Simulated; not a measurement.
## Formation energy and levels of the substitutional impurity La_Mg in MgF2 (P4_2/mnm)

Charge states of La_Mg in MgF2 (P4_2/mnm), set against the band edges. Model: a cell of 72 host atoms with 1 Mg taken out and 1 La put in.

Main program and level: unnamed code; place-levels on PBEsol runs: charge-transition levels and formation energies with image-charge correction and potential alignment at the atomic sites; PAW set soft_1.

### 1. The structure

The cell holds 72 atoms: 23 Mg, 48 F and 1 La. Its edges and angles: a = 9.279 Å, b = 9.279 Å, c = 9.191 Å, α = 90.0°, β = 90.0°, γ = 90.0°. It derives from MgF2 (space group P4_2/mnm). Nearest the centre at fractional (0.500, 0.500, 0.667): La68 at 0.00 Å, F15 at 1.99 Å, F71 at 1.99 Å, F28 at 2.00 Å, F54 at 2.00 Å, F34 at 2.00 Å, F48 at 2.00 Å, Mg62 at 3.06 Å.

As a file:

```xyz
72
Lattice="9.2787 0.0000 0.0000 0.0000 9.2787 0.0000 0.0000 0.0000 9.1909" Properties=species:S:1:pos:R:3 pbc="T T T"
Mg    2.3197    2.3197    1.5318
Mg    0.0000    0.0000    0.0000
F     3.2315    3.2315    0.0000
F     3.7276    0.9118    1.5318
F     1.4079    1.4079    0.0000
F     0.9118    3.7276    1.5318
Mg    2.3197    2.3197    4.5955
Mg    0.0000    0.0000    3.0636
F     3.2315    3.2315    3.0636
F     3.7276    0.9118    4.5955
F     1.4079    1.4079    3.0636
F     0.9118    3.7276    4.5955
Mg    2.3197    2.3197    7.6591
Mg    0.0000    0.0000    6.1273
F     3.2315    3.2315    6.1273
F     3.7276    0.9118    7.6591
F     1.4079    1.4079    6.1273
F     0.9118    3.7276    7.6591
Mg    2.3197    6.9591    1.5318
Mg    0.0000    4.6394    0.0000
F     3.2315    7.8709    0.0000
F     3.7276    5.5512    1.5318
F     1.4079    6.0472    0.0000
F     0.9118    8.3669    1.5318
Mg    2.3197    6.9591    4.5955
Mg    0.0000    4.6394    3.0636
F     3.2315    7.8709    3.0636
F     3.7276    5.5512    4.5955
F     1.4079    6.0472    3.0636
F     0.9118    8.3669    4.5955
Mg    2.3197    6.9591    7.6591
Mg    0.0000    4.6394    6.1273
F     3.2315    7.8709    6.1273
F     3.7276    5.5512    7.6591
F     1.4079    6.0472    6.1273
F     0.9118    8.3669    7.6591
Mg    6.9591    2.3197    1.5318
Mg    4.6394    0.0000    0.0000
F     7.8709    3.2315    0.0000
F     8.3669    0.9118    1.5318
F     6.0472    1.4079    0.0000
F     5.5512    3.7276    1.5318
Mg    6.9591    2.3197    4.5955
Mg    4.6394    0.0000    3.0636
F     7.8709    3.2315    3.0636
F     8.3669    0.9118    4.5955
F     6.0472    1.4079    3.0636
F     5.5512    3.7276    4.5955
Mg    6.9591    2.3197    7.6591
Mg    4.6394    0.0000    6.1273
F     7.8709    3.2315    6.1273
F     8.3669    0.9118    7.6591
F     6.0472    1.4079    6.1273
F     5.5512    3.7276    7.6591
Mg    6.9591    6.9591    1.5318
Mg    4.6394    4.6394    0.0000
F     7.8709    7.8709    0.0000
F     8.3669    5.5512    1.5318
F     6.0472    6.0472    0.0000
F     5.5512    8.3669    1.5318
Mg    6.9591    6.9591    4.5955
Mg    4.6394    4.6394    3.0636
F     7.8709    7.8709    3.0636
F     8.3669    5.5512    4.5955
F     6.0472    6.0472    3.0636
F     5.5512    8.3669    4.5955
Mg    6.9591    6.9591    7.6591
La    4.6394    4.6394    6.1273
F     7.8709    7.8709    6.1273
F     8.3669    5.5512    7.6591
F     6.0472    6.0472    6.1273
F     5.5512    8.3669    7.6591
```

Known beforehand: the electronic dielectric constant, (2.03, 2.03, 2.06), and the static one, (5.73, 5.73, 4.84), from a response run on this crystal (DFPT, PBEsol) at that run's own cell.

The cell's shortest repeat is 9.2 Å.

### 2. Charge states

A transition level is the Fermi level at which two charge states cost the same, so each charge needs its own total energy, at its own relaxed structure.

Each atom starts 0.05 Å or so off its site in a random direction: a symmetric start keeps its symmetry, and would miss off-centre moves and Jahn–Teller distortions. Forces are taken at one point at (¼, ¼, ¼). The cell holds 1 electron more than the neutral one, with a uniform background that keeps it neutral on the whole.

The sampling was tested on the host first: at the k-points planned (1x1x1 shifted 0.25 0.25 0.25) its energy lies 0.000 eV an atom from the dense-mesh value, under the bound of 0.02 eV set for this test; that bounds the host's error, not the defect's.

One of the inputs; charge, spin and start change from state to state.

File qm1.relax/input.yaml:

```yaml
crystal:
  lattice:
    - [4.63936861, 0.0, 0.0]
    - [0.0, 4.63936861, 0.0]
    - [0.0, 0.0, 3.06364118]
  atoms:
    - { symbol: Mg, position: [0.5, 0.5, 0.5] }
    - { symbol: Mg, position: [0.0, 0.0, 0.0] }
    - { symbol: F, position: [0.69653738, 0.69653738, 0.0] }
    - { symbol: F, position: [0.80346262, 0.19653738, 0.5] }
    - { symbol: F, position: [0.30346262, 0.30346262, 0.0] }
    - { symbol: F, position: [0.19653738, 0.80346262, 0.5] }
  supercell: [2, 2, 3]
  defects: [{ substitution: { at: 67, symbol: La } }]
total_charge: -1
basis:
  ecutwfc: 420
  xc_grid: 2
hamiltonian:
  xc: pbesol
  pseudopotentials: { kind: paw, paw: { folder: soft_1 }, xc_functional: pbe }
kpoints:
  mp_grid: { grid: [1, 1, 1], shift: [0.25, 0.25, 0.25] }
scf:
  occupations: { method: fixed }
  max_iter: 80
output:
  forces: true
  charged_corrections: { epsilon: [2.03, 2.03, 2.06], static_epsilon: [5.73, 5.73, 4.84] }
relax:
  f_tol: 0.02
  max_steps: 80
  random_displacement: { amplitude: 0.05, seed: 1276 }
checkpoint:
  write: "../qm1.relax.run"
  compress: false
  write_wavefunctions: true
  write_every: 100000
```

Run with:

```console
> dft run input.yaml --threads 4 --pin off --max-ram 7536MiB --backend cpu --events-out ev --progress --plain --runs-dir out
```

Defect states can disperse in a cell of this size, so the energy is taken again at a 2×2×2 shifted mesh, on the relaxed structure.

The run of this state that the levels use, under PBEsol:

File qm1.point/input.yaml:

```yaml
crystal:
  checkpoint: "../qm1.relax.run"
  host: checkpoint
total_charge: -1
basis:
  ecutwfc: 420
  xc_grid: 2
hamiltonian:
  xc: pbesol
  pseudopotentials: { kind: paw, paw: { folder: soft_1 }, xc_functional: pbe }
kpoints:
  mp_grid: { grid: [2, 2, 2], shift: [0.5, 0.5, 0.5] }
scf:
  occupations: { method: fermi_dirac, width: 0.01 }
  max_iter: 80
output:
  forces: true
  eigenvalues: true
  charged_corrections:
    epsilon: [2.03, 2.03, 2.06]
    static_epsilon: [5.73, 5.73, 4.84]
    defect_position: [0.5, 0.5, 0.666667]
  eigenstates: { localisation: true }
  populations: true
  band_densities: [{ bands: [v1, v1] }, { bands: [c1, c1] }]
  write_density: true
  write_potential: true
  volumetric_format: npy
checkpoint:
  read: "../qm1.relax.run"
  write: "../qm1.point.run"
  compress: false
  write_wavefunctions: false
  write_every: 100000
```

Relaxations under PBEsol at one point at (¼, ¼, ¼); times on 4 threads of Arm Neoverse V1, shared host:

```csv
charge,moment (μB),occupations,outcome,steps,largest displacement against the far atoms (Å),time
−1,0,fixed,converged,10,0.35,4 min
0,1,fixed,converged,9,0.50,7.8 min
+1,0,fixed,converged,11,0.47,2.5 min
−1,2,fixed,converged,20,0.51,12 min
```

Single points under PBEsol at a 2×2×2 shifted mesh; times on 4 threads of Arm Neoverse V1, shared host:

```csv
charge,moment (μB),occupations,outcome,time
−1,0,fermi-dirac,converged,1.7 min
0,1,fermi-dirac,converged,3.5 min
+1,0,fermi-dirac,converged,78 s
−1,2,fermi-dirac,converged,4 min
```

Distances (Å) from La68 to the nearest atoms after relaxation with PBEsol:

```csv
charge,moment (μB),1.,2.,3.,4.,5.,6.
−1,0,F 2.25,F 2.25,F 2.32,F 2.32,F 2.33,F 2.33
−1,2,F 2.25,F 2.32,F 2.33,F 2.34,F 2.40,F 2.40
0,1,F 2.25,F 2.25,F 2.27,F 2.28,F 2.39,F 2.39
+1,0,F 2.24,F 2.24,F 2.25,F 2.25,F 2.35,F 2.35
```

### 3. place-levels, PBEsol

A charged cell interacts with its images and the background, and its potential has another zero than the host's. place-levels removes the first by a point-charge model, screened by the static dielectric constant since the ions have relaxed around the charge, and the second by comparing potentials at atoms far from the defect.

The host is a run of the defect-free crystal in the same cutoffs, grids and k-points, so that basis and sampling errors cancel in part in the differences. Its band edges come from a run of the primitive cell that searches the zone for them. The host is run in a cell of 18 atoms on a matching mesh. Chemical potentials are energies per atom of Mg (hcp) and La (dhcp), run with the same functional and cutoff.

File levels.point.yaml:

```yaml
host:
  run: host.point.run
  levels_from: { run: edges.point.run }
states: [qm1.point.run, q0_M1.point.run, qp1.point.run, qm1_M2.point.run]
geometry_from:
  qm1.point.run: qm1.relax.run
  q0_M1.point.run: q0_M1.relax.run
  qp1.point.run: qp1.relax.run
  qm1_M2.point.run: qm1_M2.relax.run
  host.point.run: host.relax.run
chemical_potentials:
  Mg:
    energy: -1912.054729
    dataset: "<sha256 of the dataset>"
  La:
    energy: -6161.471795
    dataset: "<sha256 of the dataset>"
epsilon: [2.03, 2.03, 2.06]
static_epsilon: [5.73, 5.73, 4.84]
vertical:
  - { from: qm1.point.run, to: qm1.point_neutral.run }
  - { from: qp1.point.run, to: qp1.point_neutral.run }
  - { from: qm1_M2.point.run, to: qm1_M2.point_neutral.run }
```

Run with:

```console
> dft place-levels levels.point.yaml -- --threads 4 --pin off --max-ram 7536MiB
```

Numbers of over 12 decimals in the logs are rounded to 6 here.

What it wrote:

```text
[... repeated set-up lines and file paths are left out, and long positions are rounded to six places ...]
(+1/0) 6.887 eV above the valence edge (+6.995 eV without the band-filling correction), 0.000 eV under the conduction edge
(0/-1) 7.063 eV above the valence edge (+7.731 eV without the band-filling correction), in the conduction band
formation energy of charge +1: -4.128 eV with the Fermi level at the valence edge
formation energy of charge 0: +2.760 eV with the Fermi level at the valence edge
formation energy of charge -1: +9.823 eV with the Fermi level at the valence edge
vertical -1 to 0: no energy, since no alignment is typed
  the change from vertical[0].from (qm1.point.run) to vertical[0].to (qm1.point_neutral.run): by its potential at epsilon [2.03, 2.03, 2.06] it is spread over the cell along a vector, with an rms radius of about 7.0 Å (4.5 4.5 2.9 Å across the planes of the [...]
vertical +1 to 0: no energy, since no alignment is typed
  the change from vertical[1].from (qp1.point.run) to vertical[1].to (qp1.point_neutral.run): by its potential at epsilon [2.03, 2.03, 2.06] it stands at 0.431 0.566 0.667, with an rms radius of about 5.1 Å (3.1 3.1 2.6 Å across the planes of the cell's [...]
vertical -1 to 0: no energy, since no alignment is typed
  the change from vertical[2].from (qm1_M2.point.run) to vertical[2].to (qm1_M2.point_neutral.run): by its potential at epsilon [2.03, 2.03, 2.06] it stands at 0.437 0.439 0.680, with an rms radius of about 4.7 Å (2.6 2.6 2.8 Å across the planes of the cell's [...]
  edges by pbesol of host.levels_from (edges.point.run), its mesh sampled to repeats of 27.57 Å (the valence edge +0.099 eV and the conduction edge -0.585 eV from those of the host's own run), gap 6.887 eV; the host is sampled to repeats of 26.12 Å
  the defect's cells are sampled to repeats of 26.12 Å, like sampling
  charge +1: -88686.5219 eV with its correction of +0.790 eV, at epsilon [5.73, 5.73, 4.84], aligned at sites: +0.3830 eV, mean over 37 atomic sites at or beyond 4.60 Å from the defect at [0.5000, 0.5000, 0.6667], with +0.000000 for the charge's moments and [...]
  charge 0: +0.000 eV for its dipole among its images, +0.000 omitted
  charge -1: -88667.3857 eV with its correction of -0.192 eV, at epsilon [5.73, 5.73, 4.84], aligned at sites: +0.5993 eV, mean over 37 atomic sites at or beyond 4.60 Å from the defect at [0.5000, 0.5000, 0.6667], with +0.000000 for the charge's moments and [...]
  states[0] (qm1.point.run): levels filled in part (TS 0.004 eV): its energy is of no whole electron's
  charge -1: states[3] (qm1_M2.point.run) stands 0.331 eV higher, with a moment of 2.00 μB against 0.00
  of states[2] (qp1.point.run): it parts from the run at its places by a charge that spreads by about 3.1 Å along one vector (1.6 Å or more is wide), by its potential at epsilon [2.03, 2.03, 2.06], taken for that of held ions (one typed too small widens it), [...]
  of states[1] (q0_M1.point.run): a band-filling correction moves a carrier to the host's band edge, which changes its energy by -0.107 eV; its displacements don't fall off away from the defect: farther atoms stand 0.042 Å off the host's places. [...]
  of states[0] (qm1.point.run): it parts from the run at its places by a charge that spreads by about 4.5 Å along one vector (1.6 Å or more is wide), by its potential at epsilon [2.03, 2.03, 2.06], taken for that of held ions (one typed too small widens it), [...]
  of states[3] (qm1_M2.point.run): it parts from the run at its places by a charge that spreads by about 2.8 Å along one vector (1.6 Å or more is wide), by its potential at epsilon [2.03, 2.03, 2.06], taken for that of held ions (one typed too small widens [...]
  vertical[0].from (qm1.point.run): levels filled in part (TS 0.004 eV): its energy is of no whole electron's
  of vertical[0].from (qm1.point.run): its displacements don't fall off away from the defect: farther atoms stand 0.024 Å off the host's places. [...]
  vertical[0].to (qm1.point_neutral.run): levels filled in part (TS 0.004 eV): its energy is of no whole electron's
  of vertical[0].to (qm1.point_neutral.run): its displacements don't fall off away from the defect: farther atoms stand 0.024 Å off the host's places. [...]
  of vertical[1].from (qp1.point.run): its displacements don't fall off away from the defect: farther atoms stand 0.038 Å off the host's places. [...]
  vertical[1].to (qp1.point_neutral.run): levels filled in part (TS 0.003 eV): its energy is of no whole electron's
  of vertical[1].to (qp1.point_neutral.run): its displacements don't fall off away from the defect: farther atoms stand 0.038 Å off the host's places. [...]
  of vertical[2].from (qm1_M2.point.run): its displacements don't fall off away from the defect: farther atoms stand 0.036 Å off the host's places. [...]
  of vertical[2].to (qm1_M2.point_neutral.run): its displacements don't fall off away from the defect: farther atoms stand 0.036 Å off the host's places. [...]
```

Run time: 0.54 s. Hardware: 4 threads of Arm Neoverse V1, shared host.

Levels between the charges placed, in eV above the valence top:

```csv
,gap (eV),(+1/0),(0/−1)
PBEsol,6.89,6.89,7.06
```

Corrections by state:

```csv
charge,moment (μB),image terms and alignment (eV),band filling (eV),ε used,"over the lowest of its charge, as the program ranks them, band filling apart (eV)"
+1,0.0,0.790,-,"principal values (4.84, 5.73, 5.73)",0.000
0,1.0,0.000,-0.107,-,0.000
−1,0.0,-0.192,-0.775,"principal values (4.84, 5.73, 5.73)",0.000
−1,2.0,-0.127,-,"principal values (4.84, 5.73, 5.73)",0.331
```

The charged structures listed were also run neutral, and place-levels reads from each pair, by the potential or the spins, how wide the charge is by which they differ; that can be the carrier of either run.

```csv
charge,rms radius (Å),spread where it is widest against the cell (Å),wide from (Å),reading
+1,5.1,3.08,1.61,wide
−1,7.0,4.48,1.61,wide
```

The neutral runs of these pairs need not share the spin of the lowest neutral state, and very wide values only mean spread over the cell.

From the program's caveats on the states, each cut to its opening words:

- charge +1: it parts from the run at its places by a charge that spreads by about 3.1 Å along one vector (1.6 Å or more is wide), by its potential at epsilon [2.03, 2.03, [...]
- charge +1: its alignment with the host at atomic sites is doubtful: the mean over the far sites moves by +0.0710 eV from their farther parts to their nearer, more than [...]
- charge +1: its displacements don't fall off away from the defect: farther atoms stand 0.038 Å off the host's places
- charge 0 (1 μB): a band-filling correction moves a carrier to the host's band edge, which changes its energy by -0.107 eV
- charge 0 (1 μB): its displacements don't fall off away from the defect: farther atoms stand 0.042 Å off the host's places
- charge −1: it parts from the run at its places by a charge that spreads by about 4.5 Å along one vector (1.6 Å or more is wide), by its potential at epsilon [2.03, 2.03, [...]
- charge −1: a band-filling correction moves a carrier to the host's band edge, which changes its energy by -0.775 eV
- charge −1: its displacements don't fall off away from the defect: farther atoms stand 0.024 Å off the host's places
- charge −1 (2 μB): it parts from the run at its places by a charge that spreads by about 2.8 Å along one vector (1.6 Å or more is wide), by its potential at epsilon [2.03, 2.03, [...]
- charge −1 (2 μB): its displacements don't fall off away from the defect: farther atoms stand 0.036 Å off the host's places
- charge −1 (2 μB): its moments are held at its close (magnetization.spin_locking), by a field of 0.124 eV a Bohr magneton, and its energy and levels are of the state that this [...]

The host's formation energy from the elements is -3.531 eV per atom; it sets how far the chemical potentials can move.

Formation energies (eV), F-rich (Δμ(F) = 0.00 eV, Δμ(Mg) = -10.59 eV, Δμ(La) = 0.00 eV):

```csv
charge,Fermi level at the valence top,at the conduction bottom
+1,-14.72,-7.83
0,-7.83,-7.83
−1,-0.77,-7.66
```

Formation energies (eV), Mg-rich (Δμ(Mg) = 0.00 eV, Δμ(F) = -5.30 eV, Δμ(La) = 0.00 eV):

```csv
charge,Fermi level at the valence top,at the conduction bottom
+1,-4.13,2.76
0,2.76,2.76
−1,9.82,2.94
```

### 4. The same at the relaxations' own k-points

The relaxations' own energies give the levels at their sampling, for comparison.

File levels.relax_mesh.yaml:

```yaml
host:
  run: host.relax.run
  levels_from: { run: edges.relax.run }
states: [qm1.relax.run, q0_M1.relax.run, qp1.relax.run, qm1_M2.relax.run]
chemical_potentials:
  Mg:
    energy: -1912.054729
    dataset: "<sha256 of the dataset>"
  La:
    energy: -6161.471795
    dataset: "<sha256 of the dataset>"
```

Run with:

```console
> dft place-levels levels.relax_mesh.yaml -- --threads 4 --pin off --max-ram 7536MiB
```

What it wrote:

```text
[...]
formation energy of charge +1: -4.128 eV with the Fermi level at the valence edge
formation energy of charge 0: +2.759 eV with the Fermi level at the valence edge
formation energy of charge -1: +9.817 eV with the Fermi level at the valence edge
  edges by pbesol of host.levels_from (edges.relax.run), its mesh sampled to repeats of 27.57 Å (the valence edge +0.099 eV and the conduction edge -0.585 eV from those of the host's own run), gap 6.887 eV; the host is sampled to repeats of 13.06 Å
[... the lines on each state left out ...]
```

Run time: 0.17 s. Hardware: 4 threads.

Levels between neighbouring charges, in eV above the valence top:

```csv
,gap (eV),(+1/0),(0/−1)
"one point at (¼, ¼, ¼)",6.89,6.89,7.06
a 2×2×2 shifted mesh,6.89,6.89,7.06
```

Going from one point at (¼, ¼, ¼) to a 2×2×2 shifted mesh moves formation energies against the elements by up to 0.01 eV; band-filling terms, which differ between samplings, are in these energies.

### 5. Results

| Property | Result |
| --- | --- |
| gap of the host | 6.89 eV (PBEsol) |
| level (plus 1/0) | 6.89 eV above the valence top, at the conduction bottom (6.99 eV above the valence top without the band-filling term) |
| level (0/minus 1) | 7.06 eV above the valence top, past the conduction bottom (7.73 eV above the valence top without the band-filling term) |
| lowest of the charges placed, just above the valence top (0.02 eV) | +1 |
| lowest of the charges placed, just below the conduction bottom (0.02 eV) | +1 |
| lowest formation energy at mid-gap of the charges run, F-rich | -11.28 eV |
| lowest formation energy at mid-gap of the charges run, Mg-rich | -0.68 eV |

What this shows: Of the charges placed (−1, 0 and +1), +1 is the lowest from 0.02 eV above the valence top to 0.02 eV below the conduction bottom, a gap of 6.89 eV. Charges above +1 were not placed, so these runs say nothing of levels that involve them. States placed: +1 at 0 μB; 0 at 1 μB; −1 at 0 μB and 2 μB. Other spin states or structures, where not listed, weren't placed. The program finds carriers beyond a band edge of the host and adds a band-filling term at charge −1 (-0.78 eV) and 0 (-0.11 eV); steps to such a charge show no bound level, and a defect level inside a band would be read the same way. La is taken at its element; compounds, which aren't counted here, bound the chemical potentials and would shift these formation energies. The lowest formation energy (F-rich) is negative across the gap, so the defect would form by itself: these chemical potentials lie beyond what competing compounds allow, or the host is unstable against it. Going from one point at (¼, ¼, ¼) to a 2×2×2 shifted mesh moves formation energies against the elements by up to 0.01 eV; band-filling terms, which differ between samplings, are in these energies. The program doubts the alignment of potentials for at least one state, a sign that the cell is small. Limits: PBEsol makes the gap too small and tends to spread out bound carriers; where a gas molecule sets a chemical potential or the host's formation energy, its binding is uncorrected; spin–orbit coupling, which can matter with heavy atoms, is left out.

[Logs are printed without paths, hosts, clocks, repeated set-up lines and the standing remarks that a program may print on its own settings, such as how far it seeks lower states.]

[Hosts, paths, dates, database ids (printed as entryN), source tags and the programs' standing remarks are cut or masked in the printed files.]

[Where a table of states has a column of steps, it counts the stored structures, which are thinned; the runs took as many ionic steps or more.]

[A defect's name tells the site on which it was built; relaxed atoms can leave that site.]

[For some hosts the program warned that the k-mesh of the response run may be too coarse for force constants and the static dielectric constant; such warnings are not shown here.]
